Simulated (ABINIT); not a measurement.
## How the form of the self-energy moves the gap of GaP (P6_3mc)

Aim: compare treatments of exchange, screening and correlation for the gap of GaP (P6_3mc).

Method: LDA and many-body steps on it, plane waves, in ABINIT 10.8.3.

This is a report of a sequence of runs, with most program output left out.

### Step 1. Starting point

Symmetry: P6_3mc, No. 186, hexagonal system. Conventional cell: a = 3.842 Å, b = 3.842 Å, c = 6.333 Å, α = 90.00°, β = 90.00°, γ = 120.00°. Nearest to Ga lie 4 P at 2.36 to 2.37 Å. Nearest to P lie 4 Ga at 2.36 to 2.37 Å. Farther neighbours are not listed.

The cell and positions are those that the Materials Project relaxed with its own functionals (PBE, PBE+U or r2SCAN), kept fixed. This is not the form that GaP usually takes at ambient conditions.

### Step 2. Empty states on the mesh, 3×3×2 mesh, 150 bands

This step: ABINIT 10.8.3; DFT, LDA, plane waves, norm-conserving pseudopotentials.

The sums over transitions need many empty states on a uniform mesh; this step solves for them.

run.abi

```
acell 3*1.0 Angstrom
rprim 
  3.841718884622 -0.000000000005 0.000000000000
  -1.920859442307 3.327026148284 0.000000000000
  0.000000000000 0.000000000000 6.332932730000
ntypat 2
znucl 31 15
natom 4
typat 1 1 2 2
xred 
  0.666666666667 0.333333333333 0.500054490000
  0.333333333333 0.666666666667 0.000054490000
  0.666666666667 0.333333333333 0.873945510000
  0.333333333333 0.666666666667 0.373945510000
pp_dirpath "pseudos"
pseudos "Ga.upf, P.upf"
ecut 45
ngkpt 3 3 2
nshiftk 1
shiftk 0 0 0
kptopt 1
chksymbreak 0
iscf -2
irdden 1
istwfk *1
nband 150
nbdbuf 12
tolwfr 1e-09
nstep 60
prtvol 0
indata_prefix "in"
outdata_prefix "out"
tmpdata_prefix "tmp"
```

Command:

```console
OMP_NUM_THREADS=1 mpirun -n 4 abinit run.abi > log
```

Wall time 2.3 min (4 MPI ranks of Intel Xeon Platinum 8488C (Sapphire Rapids), shared host); peak memory 0.48 GiB.

This step gave:

- gap: 1.189 eV
- k of the valence top: 0, 0, 0
- k of the conduction bottom: 0, 0, 0
- least direct gap: 1.189 eV
- k points computed: 6
- lowest point of the top converged band, above the valence top: 61.1824 eV

On this mesh the gap is 1.189 eV.

The density comes from a self-consistent run that is not shown.

### Step 3. Screening, 3×3×2 mesh, 138 bands, screening to 152.4 eV

The RPA dielectric matrix is built and inverted for each q.

This step: RPA screening on LDA, plane waves, norm-conserving pseudopotentials.

Changes to run.abi since step 2:

```diff
@@ -22,10 +22,11 @@
 chksymbreak 0
-iscf -2
-irdden 1
 istwfk *1
-nband 150
-nbdbuf 12
-tolwfr 1e-09
-nstep 60
-prtvol 0
+occopt 1
+irdwfk 1
+optdriver 3
+nband 138
+ecuteps 5.6
+inclvkb 2
+awtr 1
+symchi 1
 indata_prefix "in"
```

The job ended after 77 s (4 MPI ranks; peak memory 1.2 GiB).

Numbers from this step:

```yaml
eps_infinity_with_local_fields_on_this_mesh_along_the_program_s_q_direction: 21.63
the_same_without_local_fields: 23.62
plasma_frequency: 29.76 eV
plane_waves_in_the_screening_matrix: 337
```

Local fields lower ε∞ by 8 %. On a Γ-centred mesh this coarse the value itself is usually too large, while a short band sum pulls it down.

### Step 4. G0W0, Godby-Needs plasmon pole

The self-energy is evaluated for the states that the input lists, and the levels follow from it, in one-shot runs by the linearised quasiparticle equation.

This step: G0W0 on LDA, plane waves, norm-conserving pseudopotentials.

Changes to run.abi since step 3:

```diff
@@ -25,8 +25,15 @@
 irdwfk 1
-optdriver 3
+optdriver 4
 nband 138
+gwcalctyp 0
+ecutsigx 45
+symsigma 1
+nkptgw 1
+kptgw 
+  0.0000000000 0.0000000000 0.0000000000
+bdgw 
+  25 28
 ecuteps 5.6
-inclvkb 2
-awtr 1
-symchi 1
+irdscr 1
+ppmodel 1
 indata_prefix "in"
```

The job ended after 16 s (4 MPI ranks; peak memory 1.1 GiB; 63 s of CPU time).

This step gave:

| Property | Result |
| --- | --- |
| G0W0 gap on the points computed | 2.198 eV |
| starting gap on the mesh | 1.189 eV |
| k of the valence top | 0, 0, 0 |
| k of the conduction bottom | 0, 0, 0 |
| Z at the valence top | 0.782 |
| Z at the conduction bottom | 0.797 |
| least direct G0W0 gap on the computed points | 2.198 eV |

The gap on the mesh goes from 1.19 eV to 2.20 eV, a correction of +1.01 eV.

### Step 5. G0W0, Hybertsen-Louie plasmon pole

Changes to run.abi since step 4:

```diff
@@ -37,3 +37,3 @@
 irdscr 1
-ppmodel 1
+ppmodel 2
 indata_prefix "in"
```

Wall time 18 s (4 MPI ranks); peak memory 1 GiB.

This step gave:

```yaml
g0w0_gap_on_the_points_computed: 2.191 eV
starting_gap_on_the_mesh: 1.189 eV
k_of_the_valence_top: 0, 0, 0
k_of_the_conduction_bottom: 0, 0, 0
z_at_the_valence_top: 0.855
z_at_the_conduction_bottom: 0.857
least_direct_g0w0_gap_on_the_computed_points: 2.191 eV
```

Against G0W0 in ABINIT (3×3×2 mesh, 138 bands, screening to 152.4 eV, Godby-Needs plasmon pole), the gap moves by −0.007 eV.

### Step 6. G0W0, von der Linden-Horsch plasmon pole

Changes to run.abi since step 5:

```diff
@@ -37,3 +37,3 @@
 irdscr 1
-ppmodel 2
+ppmodel 3
 indata_prefix "in"
```

It took 14 s on 4 MPI ranks; peak memory 0.95 GiB.

Numbers from this step:

```
G0W0 gap on the points computed              : 2.29 eV
starting gap on the mesh                     : 1.189 eV
k of the valence top                         : 0, 0, 0
k of the conduction bottom                   : 0, 0, 0
least direct G0W0 gap on the computed points : 2.29 eV
```

Against G0W0 in ABINIT (3×3×2 mesh, 138 bands, screening to 152.4 eV, Godby-Needs plasmon pole), the gap moves by +0.092 eV.

### Step 7. G0W0, Engel-Farid plasmon pole

Changes to run.abi since step 6:

```diff
@@ -37,3 +37,3 @@
 irdscr 1
-ppmodel 3
+ppmodel 4
 indata_prefix "in"
```

It took 13 s on 4 MPI ranks; peak memory 0.96 GiB.

Numbers from this step:

* G0W0 gap on the points computed: 2.203 eV
* starting gap on the mesh: 1.189 eV
* k of the valence top: 0, 0, 0
* k of the conduction bottom: 0, 0, 0
* least direct G0W0 gap on the computed points: 2.203 eV

Against G0W0 in ABINIT (3×3×2 mesh, 138 bands, screening to 152.4 eV, Godby-Needs plasmon pole), the gap moves by +0.005 eV.

### Step 8. One-shot Hartree-Fock

This step: one-shot Hartree-Fock on LDA, plane waves, norm-conserving pseudopotentials.

Changes to run.abi since step 7:

```diff
@@ -26,4 +26,4 @@
 optdriver 4
-nband 138
-gwcalctyp 0
+nband 30
+gwcalctyp 5
 ecutsigx 45
@@ -35,5 +35,4 @@
   25 28
-ecuteps 5.6
-irdscr 1
-ppmodel 4
+ixc_sigma 40
+fftgw 31
 indata_prefix "in"
```

The job ended after 7 s (4 MPI ranks; peak memory 0.79 GiB).

This step gave:

| Item | Value |
| --- | --- |
| quasiparticle gap on the points computed | 7.938 eV |
| starting gap on the mesh | 1.189 eV |
| k of the valence top | 0, 0, 0 |
| k of the conduction bottom | 0, 0, 0 |
| least direct quasiparticle gap on the computed points | 7.938 eV |

Against G0W0 in ABINIT (3×3×2 mesh, 138 bands, screening to 152.4 eV, Godby-Needs plasmon pole), the gap moves by +5.740 eV.

### Step 9. Screening, 3×3×2 mesh, 138 bands, screening to 152.4 eV

This step: RPA screening on LDA, plane waves, norm-conserving pseudopotentials.

Changes to run.abi since step 8:

```diff
@@ -25,14 +25,11 @@
 irdwfk 1
-optdriver 4
-nband 30
-gwcalctyp 5
-ecutsigx 45
-symsigma 1
-nkptgw 1
-kptgw 
-  0.0000000000 0.0000000000 0.0000000000
-bdgw 
-  25 28
-ixc_sigma 40
-fftgw 31
+optdriver 3
+nband 138
+ecuteps 5.6
+inclvkb 2
+awtr 1
+symchi 1
+gwcalctyp 1
+nfreqre 0
+nfreqim 16
 indata_prefix "in"
```

It took 3.1 min on 4 MPI ranks; peak memory 1.4 GiB; 12 min of CPU time.

This step gave:

- ε∞ with local fields, on this mesh, along the program's q direction: 21.63
- the same without local fields: 23.62
- plasma frequency: 29.76 eV
- plane waves in the screening matrix: 337

### Step 10. G0W0, analytic continuation

This step: G0W0 on LDA, plane waves, norm-conserving pseudopotentials.

Changes to run.abi since step 9:

```diff
@@ -25,11 +25,16 @@
 irdwfk 1
-optdriver 3
+optdriver 4
 nband 138
+gwcalctyp 1
+ecutsigx 45
+symsigma 1
+nkptgw 1
+kptgw 
+  0.0000000000 0.0000000000 0.0000000000
+bdgw 
+  25 28
 ecuteps 5.6
-inclvkb 2
-awtr 1
-symchi 1
-gwcalctyp 1
-nfreqre 0
-nfreqim 16
+irdscr 1
+nomegasi 12
+omegasimax 25 eV
 indata_prefix "in"
```

Wall time 12 s (4 MPI ranks); peak memory 1.3 GiB; 45 s of CPU time.

Numbers from this step:

| Item | Value |
| --- | --- |
| G0W0 gap on the points computed | 1.929 eV |
| starting gap on the mesh | 1.189 eV |
| k of the valence top | 0, 0, 0 |
| k of the conduction bottom | 0, 0, 0 |
| least direct G0W0 gap on the computed points | 1.929 eV |

Against G0W0 in ABINIT (3×3×2 mesh, 138 bands, screening to 152.4 eV, Godby-Needs plasmon pole), the gap moves by −0.269 eV.

### Step 11. Side by side

Times are wall times on 4 MPI ranks of Intel Xeon Platinum 8488C (Sapphire Rapids), shared host, good to a factor of about two. A run's time includes the screening step that it read.

| run | mesh | bands | screening cutoff (eV) | DFT gap (eV) | gap on the mesh (eV) | direct (eV) | ε∞ used | time |
| --- | --- | --- | --- | --- | --- | --- | --- | --- |
| G0W0, Godby-Needs plasmon pole | 3×3×2 | 138 | 152.4 | 1.189 | 2.198 | 2.198 | 21.63 | 93 s |
| G0W0, Hybertsen-Louie plasmon pole | 3×3×2 | 138 | 152.4 | 1.189 | 2.191 | 2.191 | 21.63 | 95 s |
| G0W0, von der Linden-Horsch plasmon pole | 3×3×2 | 138 | 152.4 | 1.189 | 2.290 | 2.290 | 21.63 | 91 s |
| G0W0, Engel-Farid plasmon pole | 3×3×2 | 138 | 152.4 | 1.189 | 2.203 | 2.203 | 21.63 | 90 s |
| one-shot Hartree-Fock | 3×3×2 | - | - | 1.189 | 7.938 | 7.938 | - | 7 s |
| G0W0, analytic continuation | 3×3×2 | 138 | 152.4 | 1.189 | 1.929 | 1.929 | 21.63 | 3.3 min |

### Step 12. Summary of results

| Quantity | Value |
| --- | --- |
| G0W0, Godby-Needs plasmon pole | 2.198 eV |
| G0W0, Hybertsen-Louie plasmon pole | 2.191 eV |
| G0W0, von der Linden-Horsch plasmon pole | 2.290 eV |
| G0W0, Engel-Farid plasmon pole | 2.203 eV |
| one-shot Hartree-Fock | 7.938 eV |
| G0W0, analytic continuation | 1.929 eV |
| known limits | not at the basis limit; no spin-orbit coupling; coarse k mesh |

G0W0, Hybertsen-Louie plasmon pole: −0.007 eV against G0W0, Godby-Needs plasmon pole. G0W0, von der Linden-Horsch plasmon pole: +0.092 eV against G0W0, Godby-Needs plasmon pole. G0W0, Engel-Farid plasmon pole: +0.005 eV against G0W0, Godby-Needs plasmon pole. One-shot Hartree-Fock: +5.740 eV against G0W0, Godby-Needs plasmon pole. G0W0, analytic continuation: −0.269 eV against G0W0, Godby-Needs plasmon pole. Bare exchange alone opens the gap to 7.94 eV; against G0W0, correlation takes back 5.74 eV. Bands and cutoff are finite, so the gap is not at the basis limit. The miss can reach some tenths of an eV and take either sign; the mesh is an error of its own. In the G0W0 runs levels were corrected at 1 k point alone, so a gap called «on the mesh» is the least over those, and an edge elsewhere would be missed. The 3×3×2 mesh is coarse for this cell, which bears on the long-range parts of exchange and screening. The many-body steps are scalar-relativistic: spin-orbit coupling is not in them.

[Paths, hosts, dates, memory and timing lines, banners, echoed tables and standing remarks are left out of the program output.]

[Logs are printed without paths, hosts, clocks, repeated set-up lines and the standing remarks that a program may print on its own settings, such as how far it seeks lower states.]

[Runs of the session that timed out or met a known fault of the program may be left out.]

[Hosts, paths, dates, database ids (printed as entryN), source tags and the programs' standing remarks are cut or masked in the printed files.]

[G0W0 gaps are taken among the corrected bands and points alone; a level outside them can change the order at an edge.]

[Where the unnamed code stands beside ABINIT at settings called matched, ABINIT's density can come from a denser mesh and the files from another edition; pairs whose starting gaps differed by over 0.03 eV were left out, so agreement reads better than it is.]
